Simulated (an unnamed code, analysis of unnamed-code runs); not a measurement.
**V_F (F centre) in LiF (Fm-3m), charge 0**

How does the lattice of LiF (Fm-3m) respond to V_F (F centre) at charge 0, and which states lie at the filling edge? The model is a cell of 64 host atoms with 1 F taken out.

Calculated with the unnamed code; plane-wave PAW DFT, PBEsol; relaxation and single points of a defect supercell.

## 1. Set-up

The cell holds 63 atoms: 32 Li and 31 F. Cell: a = 8.015 Å, b = 8.015 Å, c = 8.015 Å, α = 90.0°, β = 90.0°, γ = 90.0°. It derives from LiF (space group Fm-3m). Nearest the centre at fractional (0.250, 0.500, 0.500): Li12 at 2.00 Å, Li27 at 2.00 Å, Li28 at 2.00 Å, Li19 at 2.00 Å, Li25 at 2.00 Å, Li56 at 2.00 Å, F14 at 2.83 Å, F8 at 2.83 Å.

Structure file:

```xyz
63
Lattice="8.0152 0.0000 0.0000 0.0000 8.0152 0.0000 0.0000 0.0000 8.0152" Properties=species:S:1:pos:R:3 pbc="T T T"
Li    0.0000    0.0000    0.0000
Li    0.0000    2.0038    2.0038
Li    2.0038    0.0000    2.0038
Li    2.0038    2.0038    0.0000
F     0.0000    0.0000    2.0038
F     0.0000    2.0038    0.0000
F     2.0038    0.0000    0.0000
F     2.0038    2.0038    2.0038
Li    0.0000    0.0000    4.0076
Li    0.0000    2.0038    6.0114
Li    2.0038    0.0000    6.0114
Li    2.0038    2.0038    4.0076
F     0.0000    0.0000    6.0114
F     0.0000    2.0038    4.0076
F     2.0038    0.0000    4.0076
F     2.0038    2.0038    6.0114
Li    0.0000    4.0076    0.0000
Li    0.0000    6.0114    2.0038
Li    2.0038    4.0076    2.0038
Li    2.0038    6.0114    0.0000
F     0.0000    4.0076    2.0038
F     0.0000    6.0114    0.0000
F     2.0038    4.0076    0.0000
F     2.0038    6.0114    2.0038
Li    0.0000    4.0076    4.0076
Li    0.0000    6.0114    6.0114
Li    2.0038    4.0076    6.0114
Li    2.0038    6.0114    4.0076
F     0.0000    4.0076    6.0114
F     0.0000    6.0114    4.0076
F     2.0038    6.0114    6.0114
Li    4.0076    0.0000    0.0000
Li    4.0076    2.0038    2.0038
Li    6.0114    0.0000    2.0038
Li    6.0114    2.0038    0.0000
F     4.0076    0.0000    2.0038
F     4.0076    2.0038    0.0000
F     6.0114    0.0000    0.0000
F     6.0114    2.0038    2.0038
Li    4.0076    0.0000    4.0076
Li    4.0076    2.0038    6.0114
Li    6.0114    0.0000    6.0114
Li    6.0114    2.0038    4.0076
F     4.0076    0.0000    6.0114
F     4.0076    2.0038    4.0076
F     6.0114    0.0000    4.0076
F     6.0114    2.0038    6.0114
Li    4.0076    4.0076    0.0000
Li    4.0076    6.0114    2.0038
Li    6.0114    4.0076    2.0038
Li    6.0114    6.0114    0.0000
F     4.0076    4.0076    2.0038
F     4.0076    6.0114    0.0000
F     6.0114    4.0076    0.0000
F     6.0114    6.0114    2.0038
Li    4.0076    4.0076    4.0076
Li    4.0076    6.0114    6.0114
Li    6.0114    4.0076    6.0114
Li    6.0114    6.0114    4.0076
F     4.0076    4.0076    6.0114
F     4.0076    6.0114    4.0076
F     6.0114    4.0076    4.0076
F     6.0114    6.0114    6.0114
```

Screening for the image-charge correction: ε∞ = 2.09, ε0 = 9.00, computed on the host (DFPT, PBEsol, on the r2SCAN cell), and a cell off the functional's own equilibrium shifts the ionic part.

The cell's shortest repeat is 8.0 Å.

The total moment is held at 1 μB.

## 2. Relaxing the atoms, PBEsol

Each atom starts 0.05 Å or so off its site in a random direction: a symmetric start keeps its symmetry, and would miss off-centre moves and Jahn–Teller distortions. Forces are taken at the zone centre alone. The electron count is odd, so at least one spin is unpaired; this run locks the moment at 1 μB.

File q0_M1.relax_smeared/input.yaml:

```yaml
crystal:
  lattice:
    - [4.0075924, 0.0, 0.0]
    - [0.0, 4.0075924, 0.0]
    - [0.0, 0.0, 4.0075924]
  atoms:
    - { symbol: Li, position: [0.0, 0.0, 0.0] }
    - { symbol: Li, position: [0.0, 0.5, 0.5] }
    - { symbol: Li, position: [0.5, 0.0, 0.5] }
    - { symbol: Li, position: [0.5, 0.5, 0.0] }
    - { symbol: F, position: [0.0, 0.0, 0.5] }
    - { symbol: F, position: [0.0, 0.5, 0.0] }
    - { symbol: F, position: [0.5, 0.0, 0.0] }
    - { symbol: F, position: [0.5, 0.5, 0.5] }
  supercell: [2, 2, 2]
  defects: [{ vacancy: 30 }]
basis:
  ecutwfc: 420
  xc_grid: 2
hamiltonian:
  xc: pbesol
kpoints:
  mp_grid: { grid: [1, 1, 1] }
magnetization:
  spin_polarized: true
  initial_magnetization: 1
  spin_locking: { lock_magnetization: hard }
scf:
  occupations: { method: fermi_dirac, width: 0.01 }
  max_iter: 60
output:
  forces: true
  charged_corrections: { epsilon: 2.09, static_epsilon: 9.0 }
relax:
  f_tol: 0.01
  max_steps: 80
  random_displacement: { amplitude: 0.05, seed: 7 }
checkpoint:
  write: "../q0_M1.relax_smeared.run"
  compress: false
  write_wavefunctions: true
  write_every: 100000
```

Launch:

```
$ dft run input.yaml --threads 4 --pin off --max-ram 7536MiB --backend cpu --events-out ev --progress --plain --runs-dir out
```

Numbers of over 12 decimals in the logs are rounded to 6 here.

Log:

```text
[... repeated set-up lines and file paths are left out, and long positions are rounded to six places ...]
Engine: dft, x86_64-unknown-linux-gnu
Pseudopotentials: kind: paw
Pseudopotential: Li, paw, valence charge 3, recommended cutoff 420 eV (normal), Li.paw
Pseudopotential: F, paw, valence charge 7, recommended cutoff 420 eV (normal), F.paw
Functional definition: PBEsol
  exchange = pbesol_x
  correlation = pbesol_c
Crystal: 63 atoms, lattice volume = 514.921 Å³
Basis set: ecut = 420 eV, 10059 PW (Γ), exchange–correlation on 108×108×108 points (8 copies of the dense FFT grid, shifted against one another)
Bands: 220, of which v1, the nominal top of the filled ones, is band 157 counted from 1 (156 counted from 0)
Symmetry: 1 space group operations
k-points: 1
Non-local potential: Li, projectors of the file, l = 0: 3, l = 1: 2, l = 2: 1
Non-local potential: F, projectors of the file, l = 0: 2, l = 1: 2, l = 2: 1
PAW form: soft (Blöchl's): semilocal exchange-correlation on the pseudo side does not see the compensation charge
PAW frozen core: F, regenerated for the run's functional, and the local potential with it (the file was generated under x = pbe(κ = 0.804, μ = 0.219515), c = pbe(β = 0.066725))
PAW one-centre angular grid: Li, 110 points (default); XC on 64 Gauss nodes
PAW one-centre angular grid: F, 110 points (default); XC on 64 Gauss nodes
Initial density: superposition of atomic densities (chi_scale 0.1, normalization cell, long waves kept (reshape's long-wave potential 0.35 eV rms))
Starting moments: Σ|m| = 1 μB on 63 of 63 sites
Initial wavefunctions: pseudopotential atomic-orbital guess
Functional: x = pbesol(κ = 0.804, μ = 0.123457), c = pbesol(β = 0.046)
SCF iter   1: F=—  HF=-31405.402669 eV  |F-HF|=—  |Δ(HF+E_count)|=         —  Δρ=3.28e-2 (↑3.12e-2 ↓3.28e-2)  dr2=1.29e1  dr2_m=9.81e-2  M=1.000 μB ∫|m|=1.023 μB  β_m=0.30  ethr=3.10e-3  ⟨swp⟩=5.0  Hψ=1720  notcnv=0  defer=60
preconditioner: auto → Resta (q_TF=auto, 2.511 Å⁻¹)  ε∞=2.8  [insulator: Δε(μ)=3.960 eV  Ē_g=19.165 eV  σ=0.010 eV  W_gap=1.00  n_scr=146 (ndim 8)  ℏωp=25.8 eV  f_vac=0.000  D(μ)=0.00/eV (n_scr^D=0)  ε∞_Penn≈2.8]
spin=Collinear: Resta preconditioning applied to the charge; magnetization (m = ρ↑ − ρ↓) channel mixes plain (no charge-response kernel on spin).
SCF iter   2: F=—  HF=-31404.438522 eV  |F-HF|=—  |Δ(HF+E_count)|=   9.64e-1  Δρ=2.14e-2 (↑1.98e-2 ↓2.14e-2)  dr2=5.30e0  dr2_m=5.28e-2  M=1.000 μB ∫|m|=1.020 μB  β_m=0.52  ethr=3.10e-3  ⟨swp⟩=2.0  Hψ=523  notcnv=0  defer=110
SCF iter   3: F=—  HF=-31404.611638 eV  |F-HF|=—  |Δ(HF+E_count)|=   1.73e-1  Δρ=6.79e-3 (↑6.51e-3 ↓6.79e-3)  dr2=6.59e-1  dr2_m=3.81e-3  M=1.000 μB ∫|m|=1.016 μB  β_m=0.61  ethr=1.69e-3  ⟨swp⟩=3.5  Hψ=561  notcnv=0  defer=110
SCF iter   4: F=—  HF=-31404.597237 eV  |F-HF|=—  |Δ(HF+E_count)|=   1.44e-2  Δρ=1.19e-3 (↑1.10e-3 ↓1.19e-3)  dr2=1.29e-2  dr2_m=2.48e-4  M=1.000 μB ∫|m|=1.014 μB  β_m=0.81  ethr=2.11e-4  ⟨swp⟩=3.5  Hψ=761  notcnv=0  defer=110
SCF iter   5: F=—  HF=-31404.629109 eV  |F-HF|=—  |Δ(HF+E_count)|=   3.19e-2  Δρ=3.46e-4 (↑3.46e-4 ↓3.46e-4)  dr2=1.39e-3  dr2_m=4.90e-6  M=1.000 μB ∫|m|=1.012 μB  β_m=0.70  ethr=4.13e-6  ⟨swp⟩=3.0  Hψ=597  notcnv=0  defer=110
SCF iter   6: F=—  HF=-31404.629568 eV  |F-HF|=—  |Δ(HF+E_count)|=   4.59e-4  Δρ=8.45e-5 (↑8.45e-5 ↓8.33e-5)  dr2=9.11e-5  dr2_m=1.38e-6  M=1.000 μB ∫|m|=1.012 μB  β_m=0.73  ethr=4.45e-7  ⟨swp⟩=2.5  Hψ=646  notcnv=0  defer=110
SCF iter   7: F=—  HF=-31404.629562 eV  |F-HF|=—  |Δ(HF+E_count)|=   5.57e-6  Δρ=2.02e-5 (↑2.02e-5 ↓1.87e-5)  dr2=7.01e-6  dr2_m=9.58e-8  M=1.000 μB ∫|m|=1.012 μB  β_m=0.87  ethr=2.91e-8  ⟨swp⟩=2.0  Hψ=528  notcnv=0  defer=110
SCF iter   8: F=-31404.629565 eV  HF=-31404.629566 eV  |F-HF|=5.08e-7  |Δ(HF+E_count)|=   3.83e-6  Δρ=7.25e-6 (↑7.25e-6 ↓7.19e-6)  dr2=7.28e-7  dr2_m=8.25e-10  M=1.000 μB ∫|m|=1.012 μB  ethr=7.99e-10  ⟨swp⟩=3.5  Hψ=1066  notcnv=0
SCF 1 converged in 8 iterations: F = -31404.629565 eV  dr2 = 7.28e-7
  greatest PAW one-centre occupation: 1.000 electrons in one spin orbital (limit 2), on the Li atom at site 32 (counted from 0), in its partial waves of l = 0
relax step   1: F+E_penalty+E_count = -31404.62956547 eV  Δ(F+E_penalty+E_count) = +0.000e0 eV  max|allowed force component| = 3.554e-1 eV/Å  Δτ_max = 0.0000 Å  (8 SCF iters, dr2 threshold 2.50e-6 eV, accepted)
[... the SCF cycles and remarks between the steps are left out from here to the last step ...]
relax step   2: F+E_penalty+E_count = -31404.82102209 eV  Δ(F+E_penalty+E_count) = -1.915e-1 eV  max|allowed force component| = 2.361e-1 eV/Å  Δτ_max = 0.0504 Å  (6 SCF iters, dr2 threshold 7.89e-6 eV, accepted)
relax step   3: F+E_penalty+E_count = -31404.97516896 eV  Δ(F+E_penalty+E_count) = -1.541e-1 eV  max|allowed force component| = 1.131e-2 eV/Å  Δτ_max = 0.0548 Å  (6 SCF iters, dr2 threshold 3.48e-6 eV, accepted)
relax step   4: F+E_penalty+E_count = -31404.97516948 eV  Δ(F+E_penalty+E_count) = -5.272e-7 eV  max|allowed force component| = 1.134e-2 eV/Å  Δτ_max = 0.0000 Å  (4 SCF iters, accepted)
SCF iter   1: F=—  HF=-31404.974381 eV  |F-HF|=—  |Δ(HF+E_count)|=         —  Δρ=1.57e-4 (↑1.44e-4 ↓1.57e-4)  dr2=1.82e-4  dr2_m=5.50e-7  M=1.000 μB ∫|m|=1.013 μB  β_m=0.30  ethr=6.95e-7  ⟨swp⟩=4.0  Hψ=918  notcnv=0  defer=110
SCF iter   2: F=—  HF=-31404.974380 eV  |F-HF|=—  |Δ(HF+E_count)|=   1.01e-6  Δρ=1.13e-4 (↑1.03e-4 ↓1.13e-4)  dr2=9.98e-5  dr2_m=2.88e-7  M=1.000 μB ∫|m|=1.013 μB  β_m=0.65  ethr=5.82e-8  ⟨swp⟩=1.0  Hψ=506  notcnv=0  defer=110
SCF iter   3: F=—  HF=-31404.975432 eV  |F-HF|=—  |Δ(HF+E_count)|=   1.05e-3  Δρ=1.10e-5 (↑1.09e-5 ↓1.10e-5)  dr2=1.51e-6  dr2_m=8.70e-10  M=1.000 μB ∫|m|=1.013 μB  β_m=0.61  ethr=3.19e-8  ⟨swp⟩=2.5  Hψ=643  notcnv=0  defer=110
SCF iter   4: F=—  HF=-31404.975432 eV  |F-HF|=—  |Δ(HF+E_count)|=   1.15e-7  Δρ=4.90e-6 (↑4.76e-6 ↓4.90e-6)  dr2=1.95e-7  dr2_m=5.32e-10  M=1.000 μB ∫|m|=1.013 μB  β_m=0.74  ethr=4.83e-10  ⟨swp⟩=2.0  Hψ=574  notcnv=0  defer=110
SCF iter   5: F=-31404.975432 eV  HF=-31404.975432 eV  |F-HF|=1.17e-8  |Δ(HF+E_count)|=   1.67e-7  Δρ=1.08e-6 (↑1.03e-6 ↓1.08e-6)  dr2=1.36e-8  dr2_m=3.18e-11  M=1.000 μB ∫|m|=1.013 μB  ethr=3.19e-11  ⟨swp⟩=3.0  Hψ=1048  notcnv=0
SCF 5 converged in 5 iterations: F = -31404.975432 eV  dr2 = 1.36e-8
relax step   5: F+E_penalty+E_count = -31404.97543232 eV  Δ(F+E_penalty+E_count) = -2.628e-4 eV  max|allowed force component| = 1.296e-3 eV/Å  Δτ_max = 0.0026 Å  (5 SCF iters, accepted)
NSCF: frozen V_eff on 1 k-points
the band table was solved once a step of the walk had ended and its energy, with any forces and stress, was formed, with the checks that follow a solve (1955 applications of the Hamiltonian). They found nothing against the state; [...]
SCF converged after 5 iterations
Magnetization: 1.0000 μB (157.0000 up, 156.0000 down)
Absolute magnetization: 1.0131 μB (∫|ρ↑−ρ↓|, with the PAW one-centre terms)
Spin contamination: 0.0009 ħ² per cell (⟨S²⟩ above its minimum at these occupations)
Per-site moments (μB) at R_I (Å): [(0.000101663, 0.825616), (0.000215332, 0.825665), (0.000402097, 0.822571), [... 60 left out ...]
Free energy (F): -31404.975432 eV
Harris-Foulkes:  -31404.975432 eV  (|F-HF|=1.17e-8)
Internal energy: -31404.975432 eV  (E = F + TS)
E sigma→0 (E₀):  -31404.975432 eV
Fermi energy:    7.680072 (↑ 8.503071, ↓ 4.703212) eV
--- Per-component energies (eV) ---
  E_band       = -3718.596890
  E_kinetic    = 7153.623245
  E_local      = -20387.677205  (includes V_loc(G=0)·N_el)
  E_nonlocal   = 1233.006999
  E_hartree    = 7167.812630
  E_xc         = -2811.451741
  E_vxc        = -3630.081687  (∫ρ·V_xc dr)
  E_paw        = -6637.867026  (= ΣΔE_a)
  E_vpaw       = -2423.158109  (= ΣTr[D̂ρ^β])
  E_aug_tail   = 0.065423  (compensation charges beyond the density's cutoff)
  E_ewald      = -17123.803479
  E_core_change = 1.315722  (= ΣΔE_core)
  E_smearing   = -0.000000  (= −TS)
  E_closure    = -0.000000  (closes the sum)
  Σ components = -31404.975432   (vs F -31404.975432, Δ=0.00e0)
--- Forces (eV/Å), atoms counted from 1 ---
  atom   1  Li     0.00011559     0.00014551     0.00020831
  atom   2  Li     0.00029718     0.00048800     0.00067573
  [... 5 atoms left out ...]
  atom   8  F     -0.00000016    -0.00087947    -0.00100421
  [... 3 atoms left out ...]
  atom  12  Li     0.00006070     0.00113691     0.00033551
  [... 1 atom left out ...]
  atom  14  F     -0.00091441    -0.00108309    -0.00029421
  [... 4 atoms left out ...]
  atom  19  Li    -0.00017593     0.00007413     0.00106418
  [... 4 atoms left out ...]
  atom  24  F     -0.00022207     0.00081833    -0.00073645
  atom  25  Li     0.00091805     0.00024883     0.00013191
  [... 1 atom left out ...]
  atom  27  Li    -0.00007021     0.00012461    -0.00122110
  atom  28  Li    -0.00020636    -0.00078848     0.00002821
  [... 2 atoms left out ...]
  atom  31  F      0.00019180     0.00088617     0.00083484
  [... 24 atoms left out ...]
  atom  56  Li    -0.00083667     0.00003153     0.00022678
  [... 7 atoms left out ...]
  max |Σ_I F_I| component: 9.70e-4 eV/Å
--- Band table (eV) ---
  k-point 0 ↑: bands = ["-39.3022", "-39.2646", "-39.2646", "-39.2566", [... 212 left out ...] "18.3234", "18.3234", "18.3234", "18.3778"]
  k-point 0 ↓: bands = ["-39.2992", "-39.2623", "-39.2623", "-39.2552", [... 212 left out ...] "18.3482", "18.3483", "18.3483", "18.3820"]
--- Relaxed structure (5 steps of the walk, 5 accepted, 0 SCFs on fresh bases) ---
  F+E_penalty+E_count = -31404.97543232 eV   max|allowed force component| = 1.296e-3 eV/Å
  atoms:
    - { symbol: Li, position: [0.000241, -0.000773, -0.000164] }
    - { symbol: Li, position: [0.000808, 0.249502, 0.250110] }
    [... 5 atoms left out ...]
    - { symbol: F, position: [0.250529, 0.248278, 0.248894] }
    [... 3 atoms left out ...]
    - { symbol: Li, position: [0.250526, 0.243400, 0.499831] }
    [... 1 atom left out ...]
    - { symbol: F, position: [-0.000423, 0.248284, 0.499853] }
    [... 4 atoms left out ...]
    - { symbol: Li, position: [0.250540, 0.499228, 0.244012] }
    [... 4 atoms left out ...]
    - { symbol: F, position: [0.250536, 0.750185, 0.248888] }
    - { symbol: Li, position: [-0.005288, 0.499218, 0.499846] }
    [... 1 atom left out ...]
    - { symbol: Li, position: [0.250527, 0.499222, 0.755680] }
    - { symbol: Li, position: [0.250537, 0.755047, 0.499850] }
    [... 2 atoms left out ...]
    - { symbol: F, position: [0.250524, 0.750187, 0.750799] }
    [... 24 atoms left out ...]
    - { symbol: Li, position: [0.506350, 0.499227, 0.499836] }
    [... 7 atoms left out ...]
```

Elapsed: 7 s, on 4 threads of AMD EPYC 9R45, shared host; peak memory 1 GiB.

Relaxation path:

```csv
step,energy less that of the first step (eV),largest force component (eV/Å)
1,0.0000,0.3554
2,-0.1915,0.2361
3,-0.3456,0.0113
4,-0.3456,0.0113
5,-0.3459,0.0013
```

The atoms that moved most (Å, from the sites as typed, ahead of the random displacement, the mean shift of all atoms taken out):

| atom | dx | dy | dz | length |
| --- | --- | --- | --- | --- |
| Li27 | 0.000 | 0.000 | 0.047 | 0.047 |
| Li19 | 0.000 | 0.000 | -0.047 | 0.047 |
| Li12 | 0.000 | -0.047 | 0.000 | 0.047 |
| Li56 | 0.047 | 0.000 | 0.000 | 0.047 |
| Li25 | -0.047 | 0.000 | 0.000 | 0.047 |
| Li28 | 0.000 | 0.047 | 0.000 | 0.047 |
| F24 | 0.000 | 0.008 | -0.008 | 0.011 |
| F31 | 0.000 | 0.008 | 0.008 | 0.011 |

The largest force component ends at 0.0013 eV/Å, within the tolerance of 0.01 eV/Å. The energy fell by 0.35 eV, counted from the randomly displaced start.

Neighbours of the ideal centre at the end:

| atom | distance (Å) |
| --- | --- |
| Li28 | 2.044 |
| Li25 | 2.046 |
| Li27 | 2.049 |
| Li19 | 2.052 |
| Li56 | 2.055 |
| Li12 | 2.057 |
| F30 | 2.837 |
| F31 | 2.839 |
| F29 | 2.841 |
| F24 | 2.841 |
| F21 | 2.842 |
| F61 | 2.843 |
| F14 | 2.846 |
| F60 | 2.847 |
| F16 | 2.848 |
| F52 | 2.848 |

(Part 1 of 2 ends here.)

[Logs are printed without paths, hosts, clocks, repeated set-up lines and the standing remarks that a program may print on its own settings, such as how far it seeks lower states.]

[Hosts, paths, dates, database ids (printed as entryN), source tags and the programs' standing remarks are cut or masked in the printed files.]

[A defect's name tells the site on which it was built; relaxed atoms can leave that site.]

[For some hosts the program warned that the k-mesh of the response run may be too coarse for force constants and the static dielectric constant; such warnings are not shown here.]
